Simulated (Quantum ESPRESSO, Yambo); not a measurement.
# A GW run on NaH (Fm-3m) in Yambo, with inputs changed

Aim: change inputs of a GW run on NaH (Fm-3m) and see what moves.

Program: Yambo 5.3.0. Level of theory: PBEsol and many-body steps on it, plane waves. Results are calculated unless marked as measured.

### 1. The structure

Symmetry: Fm-3m, No. 225, cubic system. The conventional cell has a = 4.773 Å, b = 4.773 Å, c = 4.773 Å, α = 90.00°, β = 90.00°, γ = 90.00°. Nearest to Na lie 6 H at 2.39 Å. Nearest to H lie 6 Na at 2.39 Å. Farther neighbours are not listed.

Structure file:

```cif
data_structure
_symmetry_space_group_name_H-M 'Fm-3m'
_symmetry_Int_Tables_number 225
_cell_length_a 4.7728
_cell_length_b 4.7728
_cell_length_c 4.7728
_cell_angle_alpha 90.000
_cell_angle_beta 90.000
_cell_angle_gamma 90.000
_cell_volume 108.73
loop_
_atom_site_label
_atom_site_type_symbol
_atom_site_symmetry_multiplicity
_atom_site_Wyckoff_symbol
_atom_site_fract_x
_atom_site_fract_y
_atom_site_fract_z
_atom_site_occupancy
Na1 Na 4 a 0.00000 0.00000 0.00000 1
H1 H 4 b 0.50000 0.00000 0.00000 1
```

The cell and positions are those that the Materials Project relaxed with its own functionals (PBE, PBE+U or r2SCAN), kept fixed.

### 2. Base

This step: Yambo 5.3.0; G0W0 on PBEsol, plane waves, norm-conserving pseudopotentials.

Now the one-shot GW correction: screening in the RPA, then the self-energy of the levels asked for.

gw1.in

```
HF_and_locXC
gw0
dyson
ppa
em1d
rim_cut
RandQpts= 1000000
RandGvec= 1 RL
EXXRLvcs= 76 Ry
VXCRLvcs= 304 Ry
Chimod= "HARTREE"
% BndsRnXp
 1 | 41 |
%
NGsBlkXp= 8 Ry
% LongDrXp
 1 | 1 | 1 |
%
% GbndRnge
 1 | 41 |
%
DysSolver= "n"
ExtendOut
PPAPntXp= 27.21138 eV
% QPkrange
 8 | 8 | 4 | 7 |
 3 | 3 | 4 | 7 |
 1 | 1 | 4 | 7 |
%
```

Run with:

```
OMP_NUM_THREADS=1 mpirun -n 4 yambo -F gw1.in -J gw1 -C gw1 > gw1.log
```

Log:

```text
 Yambo, version 5.3.0

 [02] CORE Variables Setup
 =========================

  [... cell, symmetries and grids as in the set-up ...]

  [02.05] Energies & Occupations
  ==============================

  [X] === General ===
  [X] Electronic Temperature                        :  0.000000  0.000000 [eV K]
  [X] Bosonic    Temperature                        :  0.000000  0.000000 [eV K]
  [X] Finite Temperature mode                       : no
  [X] El. density                                   :  0.36790E+24 [cm-3]
  [X] Fermi Level                                   :  0.956122 [eV]

  [X] === Gaps and Widths ===
  [X] Conduction Band Min                           :  3.627706 [eV]
  [X] Valence Band Max                              :  0.000000 [eV]
  [X] Filled Bands                                  :   5
  [X] Empty Bands                                   :    6   41
  [X] Direct Gap                                    :  4.547803 [eV]
  [X] Direct Gap localized at k                     :  3
  [X] Indirect Gap                                  :  3.627706 [eV]
  [X] Indirect Gap between kpts                     :   8   3
  [X] Last valence band width                       :  3.822800 [eV]
  [X] 1st conduction band width                     :  7.118601 [eV]

 [03] Transferred momenta grid and indexing
 ==========================================

 IBZ Q-points                                      :   8
 BZ  Q-points                                      :   64

 K/Q-points units:
 rlu = crystal or reduced units; cc = cartesian coordinates; iku = interal k-units

 Q [1]          [rlu]:  0.000000  0.000000  0.000000
 Q [2]          [rlu]: -0.23364E-18 -0.23364E-18  0.25000
 Q [3]          [rlu]:  0.46728E-18  0.46728E-18 -0.50000
 Q [4]          [rlu]: -0.48444E-17  0.25000      0.25000
 Q [5]          [rlu]: -0.98589E-17  0.25000      0.50000
 Q [6]          [rlu]:  0.46728E-18  0.25000     -0.25000
 Q [7]          [rlu]:  0.96887E-17 -0.50000     -0.50000
 Q [8]          [rlu]:  0.250000 -0.500000 -0.250000

 [04] Coloumb potential Random Integration (RIM)
 ===============================================

  [04.01] RIM initialization
  ==========================

  * Diagonal components only detected *

  8 x (sBL volume)        :  0.169037 [a.u.]
  sBZ random points       :  1000000
  Points outside the sBZ  :   7996195
  RL volume               :  1.352295 [a.u.]
  Integrated volume       :  1.352939 [a.u.]

  [04.02] RIM integrals
  =====================

  Gamma point sphere radius             :  0.100295 [a.u.]
  Points outside the sphere             :   799659
  [Int_sBZ(q=0) 1/q^2]*(Vol_sBZ)^(-1/3) =:  7.764404
                                 should be <:  7.795600

  Summary of Coulomb integrals for non-metallic bands |Q|[au] RIM/Bare

  Q [1] 0.100000E-4 0.995998 * Q [2] 0.301651 1.065683
  Q [4] 0.348316 1.063731 * Q [6] 0.492594 1.025994
  Q [5] 0.577617 1.019604 * Q [3] 0.603302 1.016617
  Q [7] 0.696633 1.013507 * Q [8] 0.778859 1.010738

 [05] Dipoles
 ============

  [05.01] Setup: observables and procedures
  =========================================

 [06] Dynamic Dielectric Matrix (PPA)
 ====================================

 [WR./gw1//ndb.pp]---------------------------------------------------------------
  Brillouin Zone Q/K grids (IBZ/BZ)                :    8   64    8   64
  RL vectors                                       :  2685 [WF]
  Coulomb cutoff potential                         : none
  Electronic Temperature                           :  0.000000 [K]
  Bosonic    Temperature                           :  0.000000 [K]
  PPA    diel. fun.  energies                      : Perdew, Burke & Ernzerhof SOL(X)+Perdew, Burke & Ernzerhof SOL(C)
  wavefunctions                                    : Perdew, Burke & Ernzerhof SOL(X)+Perdew, Burke & Ernzerhof SOL(C)
  Global Gauge                                     : length
  X matrix size                                    :   89
  X band range                                     :    1   41
  X e/h energy range                               : -1.000000 -1.000000 [eV]
  X Time ordering                                  : R
  X Hxc Kernel                                     : HARTREE
  X Drude frequency                                :  0.000000  0.000000
  X poles                                          :  100.0000 [o/o]
  RL vectors in the sum                            :  2685
  [r,Vnl] included                                 : yes
  Field direction                                  :  0.577350E-5  0.577350E-5  0.577350E-5
  BZ energy Double Grid                            : no
  BZ energy DbGd points                            : 0
  BZ Q point size factor                           : -1.000000
  X Optical Averaged directions                    : none

 [07] Local Exchange-Correlation + Non-Local Fock
 ================================================

 [VXC] Plane waves :  16361
 [EXS] Plane waves :  2109

 QP @ state[ 1 ] K range:  1  1
 QP @ state[ 1 ] b range:   4   7
 QP @ state[ 2 ] K range:  3  3
 QP @ state[ 2 ] b range:   4   7
 QP @ state[ 3 ] K range:   8   8
 QP @ state[ 3 ] b range:   4   7

 [xc] Functional : Perdew, Burke & Ernzerhof SOL(X)+Perdew, Burke & Ernzerhof SOL(C)
 [xc] LIBXC used to calculate xc functional

 [xc] E_xc :  -7.106420 [Ha]
      E_xc :  -14.21284 [Ry]

  Local XC kind (lXC) : Perdew, Burke & Ernzerhof SOL(X)+Perdew, Burke & Ernzerhof SOL(C)
  Non-Local XC kind (nlXC) : Hartree-Fock

  Corrections @ K [1] :  [eV]
 <4|nlXC|4> = -40.98951 -0.11301E-16 <4|lXC|4> = -28.75220  0.75322E-15
 <5|nlXC|5> = -13.79118  0.18268E-16 <5|lXC|5> = -8.891354 -0.19495E-19
 <6|nlXC|6> = -4.962371  0.14137E-17 <6|lXC|6> = -10.64232 -0.42682E-19
 <7|nlXC|7> = -1.273022  0.88146E-19 <7|lXC|7> = -6.699060 -0.37763E-15

  Corrections @ K [3] :  [eV]
 <4|nlXC|4> = -40.95384  0.18927E-17 <4|lXC|4> = -28.72151  0.38359E-15
 <5|nlXC|5> = -14.07724  0.24787E-16 <5|lXC|5> = -10.24144  0.16520E-15
[...]
Corrections @ K [8] :  [eV]
[...]
<5|nlXC|5> = -13.95577  0.76626E-17 <5|lXC|5> = -10.45257 -0.28322E-15
 <6|nlXC|6> = -3.296722  0.10050E-18 <6|lXC|6> = -7.719040 -0.23546E-16
 <7|nlXC|7> = -3.297289 -0.51061E-17 <7|lXC|7> = -7.719032  0.47193E-16

  [07.01] Hartree-Fock occupations report
  =======================================

  [Hartree-Fock] === General ===
  [Hartree-Fock] Electronic Temperature             :  0.000000  0.000000 [eV K]
  [Hartree-Fock] Bosonic    Temperature             :  0.000000  0.000000 [eV K]
  [Hartree-Fock] Finite Temperature mode            : no
  [Hartree-Fock] El. density                        :  0.36790E+24 [cm-3]
  [Hartree-Fock] Fermi Level                        :  0.956122 [eV]

  [Hartree-Fock] === Gaps and Widths ===
  [Hartree-Fock] Conduction Band Min                :  4.479329 [eV]
  [Hartree-Fock] Valence Band Max                   : -0.189073 [eV]
  [Hartree-Fock] Filled Bands                       :   5
  [Hartree-Fock] Empty Bands                        :    6   41
  [Hartree-Fock] Direct Gap                         :  4.668402 [eV]
  [Hartree-Fock] Direct Gap localized at k          :   7
  [Hartree-Fock] Indirect Gap                       :  4.668402 [eV]
  [Hartree-Fock] Indirect Gap between kpts          :   7   7
  [Hartree-Fock] Last valence band width            :  8.533553 [eV]
  [Hartree-Fock] 1st conduction band width          :  11.94693 [eV]

 [08] Dyson equation: Newton solver
 ==================================

  [08.01] G0W0 (W PPA)
  ====================

  [  GW  ] Bands range     :    1   41
  [GW/PPA] G damping       :  0.100000 [eV]

  QP @ state[ 1 ] K range:  1  1
  QP @ state[ 1 ] b range:   4   7
  QP @ state[ 2 ] K range:  3  3
  QP @ state[ 2 ] b range:   4   7
  QP @ state[ 3 ] K range:   8   8
  QP @ state[ 3 ] b range:   4   7

   Sc/G bands                                       :    1   41
   Sc/G damping                                     :  0.100000 ev
   Sc bands terminator                              : no
   Sx RL components                                 :  2109

   QP @ state[ 1 ] K range                          :  1  1
   QP @ state[ 1 ] b range                          :   4   7
   QP @ state[ 2 ] K range                          :  3  3
   QP @ state[ 2 ] b range                          :   4   7
   QP @ state[ 3 ] K range                          :   8   8
   QP @ state[ 3 ] b range                          :   4   7
   GF energies kind                                 : Perdew, Burke & Ernzerhof SOL(X)+Perdew, Burke & Ernzerhof SOL(C)
   GF WF`s kind                                     : Perdew, Burke & Ernzerhof SOL(X)+Perdew, Burke & Ernzerhof SOL(C)
   Xs energies kind                                 : Perdew, Burke & Ernzerhof SOL(X)+Perdew, Burke & Ernzerhof SOL(C)
   Xs WF`s kind                                     : Perdew, Burke & Ernzerhof SOL(X)+Perdew, Burke & Ernzerhof SOL(C)

 [11] Game Over & Game summary
```

Run time: 8 s. Hardware: 4 MPI ranks of Arm Neoverse V2, shared host; peak memory 1.1 GiB; 25 s of CPU time.

Numbers from this step:

```
G0W0 gap on the points computed              : 5.857 eV
starting gap on the mesh                     : 3.628 eV
k of the valence top                         : 0.25, -0.5, -0.25
k of the conduction bottom                   : 0, 0, -0.5
least direct G0W0 gap on the computed points : 6.796 eV
Z at the valence top                         : 0.7684
Z at the conduction bottom                   : 0.8335
```

The gap on the mesh goes from 3.63 eV to 5.86 eV, a correction of +2.23 eV.

### 3. Exchange cutoff

gw2.in, as its differences from gw1.in of step 2:

```diff
@@ -8,3 +8,3 @@
 RandGvec= 1 RL
-EXXRLvcs= 76 Ry
+EXXRLvcs= 19 Ry
 VXCRLvcs= 304 Ry
```

Run with:

```
OMP_NUM_THREADS=1 mpirun -n 4 yambo -F gw2.in -J gw2,gw1_W -C gw2 > gw2.log
```

Log:

```text
 Yambo, version 5.3.0

 [02] CORE Variables Setup
 =========================

  [... cell, symmetries and grids as in the set-up ...]

  [02.05] Energies & Occupations
  ==============================

  [X] === General ===
  [X] Electronic Temperature                        :  0.000000  0.000000 [eV K]
  [X] Bosonic    Temperature                        :  0.000000  0.000000 [eV K]
  [X] Finite Temperature mode                       : no
  [X] El. density                                   :  0.36790E+24 [cm-3]
  [X] Fermi Level                                   :  0.956122 [eV]

  [X] === Gaps and Widths ===
  [X] Conduction Band Min                           :  3.627706 [eV]
  [X] Valence Band Max                              :  0.000000 [eV]
  [X] Filled Bands                                  :   5
  [X] Empty Bands                                   :    6   41
  [X] Direct Gap                                    :  4.547803 [eV]
  [X] Direct Gap localized at k                     :  3
  [X] Indirect Gap                                  :  3.627706 [eV]
  [X] Indirect Gap between kpts                     :   8   3
  [X] Last valence band width                       :  3.822800 [eV]
  [X] 1st conduction band width                     :  7.118601 [eV]

 [03] Transferred momenta grid and indexing
 ==========================================

 IBZ Q-points                                      :   8
 BZ  Q-points                                      :   64

 K/Q-points units:
 rlu = crystal or reduced units; cc = cartesian coordinates; iku = interal k-units

 Q [1]          [rlu]:  0.000000  0.000000  0.000000
 Q [2]          [rlu]: -0.23364E-18 -0.23364E-18  0.25000
 Q [3]          [rlu]:  0.46728E-18  0.46728E-18 -0.50000
[...]
Q [7]          [rlu]:  0.96887E-17 -0.50000     -0.50000
 Q [8]          [rlu]:  0.250000 -0.500000 -0.250000

 [04] Coloumb potential Random Integration (RIM)
 ===============================================

 Summary of Coulomb integrals for non-metallic bands |Q|[au] RIM/Bare

 Q [1] 0.100000E-4 0.995998 * Q [2] 0.301651 1.065683
 Q [4] 0.348316 1.063731 * Q [6] 0.492594 1.025994
 Q [5] 0.577617 1.019604 * Q [3] 0.603302 1.016617
 Q [7] 0.696633 1.013507 * Q [8] 0.778859 1.010738

 [05] Dipoles
 ============

  [05.01] Setup: observables and procedures
  =========================================

 [06] Dynamic Dielectric Matrix (PPA)
 ====================================

   Sc/G bands                                       :    1   41
   Sc/G damping                                     :  0.100000 ev
   Sc bands terminator                              : no
   Sx RL components                                 :  283

   QP @ state[ 1 ] K range                          :  1  1
   QP @ state[ 1 ] b range                          :   4   7
   QP @ state[ 2 ] K range                          :  3  3
   QP @ state[ 2 ] b range                          :   4   7
   QP @ state[ 3 ] K range                          :   8   8
   QP @ state[ 3 ] b range                          :   4   7
   GF energies kind                                 : Perdew, Burke & Ernzerhof SOL(X)+Perdew, Burke & Ernzerhof SOL(C)
   GF WF`s kind                                     : Perdew, Burke & Ernzerhof SOL(X)+Perdew, Burke & Ernzerhof SOL(C)
   Xs energies kind                                 : Perdew, Burke & Ernzerhof SOL(X)+Perdew, Burke & Ernzerhof SOL(C)
   Xs WF`s kind                                     : Perdew, Burke & Ernzerhof SOL(X)+Perdew, Burke & Ernzerhof SOL(C)

 [11] Game Over & Game summary
```

Elapsed: 4.3 s, on 4 MPI ranks; peak memory 1.1 GiB; 17 s of CPU time.

This step gave:

| Property | Result |
| --- | --- |
| G0W0 gap on the points computed | 5.932 eV |
| starting gap on the mesh | 3.628 eV |
| k of the valence top | 0.25, -0.5, -0.25 |
| k of the conduction bottom | 0, 0, -0.5 |
| least direct G0W0 gap on the computed points | 6.806 eV |
| Z at the valence top | 0.7684 |
| Z at the conduction bottom | 0.8335 |

### 4. Core charge in Vxc

gw3.in, as its differences from gw2.in of step 3:

```diff
@@ -8,3 +8,3 @@
 RandGvec= 1 RL
-EXXRLvcs= 19 Ry
+EXXRLvcs= 76 Ry
 VXCRLvcs= 304 Ry
@@ -29 +29,2 @@
 %
+UseNLCC
```

Run with:

```
OMP_NUM_THREADS=1 mpirun -n 4 yambo -F gw3.in -J gw3,gw1_W -C gw3 > gw3.log
```

Log:

```text
 Yambo, version 5.3.0

 [02] CORE Variables Setup
 =========================

  [... cell, symmetries and grids as in the set-up ...]

  [02.05] Energies & Occupations
  ==============================

  [X] === General ===
  [X] Electronic Temperature                        :  0.000000  0.000000 [eV K]
  [X] Bosonic    Temperature                        :  0.000000  0.000000 [eV K]
  [X] Finite Temperature mode                       : no
  [X] El. density                                   :  0.36790E+24 [cm-3]
[...]
QP @ state[ 2 ] b range                          :   4   7
   QP @ state[ 3 ] K range                          :   8   8
   QP @ state[ 3 ] b range                          :   4   7
   GF energies kind                                 : Perdew, Burke & Ernzerhof SOL(X)+Perdew, Burke & Ernzerhof SOL(C)
   GF WF`s kind                                     : Perdew, Burke & Ernzerhof SOL(X)+Perdew, Burke & Ernzerhof SOL(C)
   Xs energies kind                                 : Perdew, Burke & Ernzerhof SOL(X)+Perdew, Burke & Ernzerhof SOL(C)
   Xs WF`s kind                                     : Perdew, Burke & Ernzerhof SOL(X)+Perdew, Burke & Ernzerhof SOL(C)

 [11] Game Over & Game summary
```

Elapsed: 4.3 s, on 4 MPI ranks; peak memory 1.1 GiB; 17 s of CPU time.

Numbers from this step:

* G0W0 gap on the points computed: 5.857 eV
* starting gap on the mesh: 3.628 eV
* k of the valence top: 0.25, -0.5, -0.25
* k of the conduction bottom: 0, 0, -0.5
* least direct G0W0 gap on the computed points: 6.796 eV

Against G0W0 in Yambo (4×4×4 mesh, 41 bands, screening to 108.8 eV, Godby-Needs plasmon pole), the gap moves by +0.000 eV.

### 5. No random integration

gw5.in, as its differences from gw3.in of step 4:

```diff
@@ -6,3 +6,3 @@
 rim_cut
-RandQpts= 1000000
+RandQpts= 0
 RandGvec= 1 RL
@@ -29,2 +29 @@
 %
-UseNLCC
```

Run with:

```
OMP_NUM_THREADS=1 mpirun -n 4 yambo -F gw5.in -J gw5,gw1_W -C gw5 > gw5.log
```

Log:

```text
 Yambo, version 5.3.0

 [02] CORE Variables Setup
 =========================

  [... cell, symmetries and grids as in the set-up ...]

  [02.05] Energies & Occupations
  ==============================

  [X] === General ===
  [X] Electronic Temperature                        :  0.000000  0.000000 [eV K]
  [X] Bosonic    Temperature                        :  0.000000  0.000000 [eV K]
  [X] Finite Temperature mode                       : no
  [X] El. density                                   :  0.36790E+24 [cm-3]
  [X] Fermi Level                                   :  0.956122 [eV]

  [X] === Gaps and Widths ===
  [X] Conduction Band Min                           :  3.627706 [eV]
  [X] Valence Band Max                              :  0.000000 [eV]
  [X] Filled Bands                                  :   5
  [X] Empty Bands                                   :    6   41
  [X] Direct Gap                                    :  4.547803 [eV]
  [X] Direct Gap localized at k                     :  3
  [X] Indirect Gap                                  :  3.627706 [eV]
  [X] Indirect Gap between kpts                     :   8   3
  [X] Last valence band width                       :  3.822800 [eV]
  [X] 1st conduction band width                     :  7.118601 [eV]

 [03] Transferred momenta grid and indexing
 ==========================================

 IBZ Q-points                                      :   8
 BZ  Q-points                                      :   64

 K/Q-points units:
 rlu = crystal or reduced units; cc = cartesian coordinates; iku = interal k-units

 Q [1]          [rlu]:  0.000000  0.000000  0.000000
 Q [2]          [rlu]: -0.23364E-18 -0.23364E-18  0.25000
 Q [3]          [rlu]:  0.46728E-18  0.46728E-18 -0.50000
[...]
Q [7]          [rlu]:  0.96887E-17 -0.50000     -0.50000
 Q [8]          [rlu]:  0.250000 -0.500000 -0.250000

 [04] Dipoles
 ============

  [04.01] Setup: observables and procedures
  =========================================

 [05] Dynamic Dielectric Matrix (PPA)
 ====================================

   Sc/G bands                                       :    1   41
   Sc/G damping                                     :  0.100000 ev
   Sc bands terminator                              : no
   Sx RL components                                 :  2109

   QP @ state[ 1 ] K range                          :  1  1
   QP @ state[ 1 ] b range                          :   4   7
   QP @ state[ 2 ] K range                          :  3  3
   QP @ state[ 2 ] b range                          :   4   7
   QP @ state[ 3 ] K range                          :   8   8
   QP @ state[ 3 ] b range                          :   4   7
   GF energies kind                                 : Perdew, Burke & Ernzerhof SOL(X)+Perdew, Burke & Ernzerhof SOL(C)
   GF WF`s kind                                     : Perdew, Burke & Ernzerhof SOL(X)+Perdew, Burke & Ernzerhof SOL(C)
   Xs energies kind                                 : Perdew, Burke & Ernzerhof SOL(X)+Perdew, Burke & Ernzerhof SOL(C)
   Xs WF`s kind                                     : Perdew, Burke & Ernzerhof SOL(X)+Perdew, Burke & Ernzerhof SOL(C)

 [10] Game Over & Game summary
```

Elapsed: 4.3 s, on 4 MPI ranks; peak memory 1.1 GiB; 17 s of CPU time.

This step gave:

- G0W0 gap on the points computed: 5.776 eV
- starting gap on the mesh: 3.628 eV
- k of the valence top: 0.25, -0.5, -0.25
- k of the conduction bottom: 0, 0, -0.5
- least direct G0W0 gap on the computed points: 6.715 eV
- Z at the valence top: 0.7732
- Z at the conduction bottom: 0.8386

(Continued in part 2 of 2.)

[Paths, hosts, dates, memory and timing lines, banners, echoed tables and standing remarks are left out of the program output.]

[Logs are printed without paths, hosts, clocks, repeated set-up lines and the standing remarks that a program may print on its own settings, such as how far it seeks lower states.]

[Runs of the session that timed out or met a known fault of the program may be left out.]

[Hosts, paths, dates, database ids (printed as entryN), source tags and the programs' standing remarks are cut or masked in the printed files.]

[This study's Quantum ESPRESSO runs used version 7.5.]
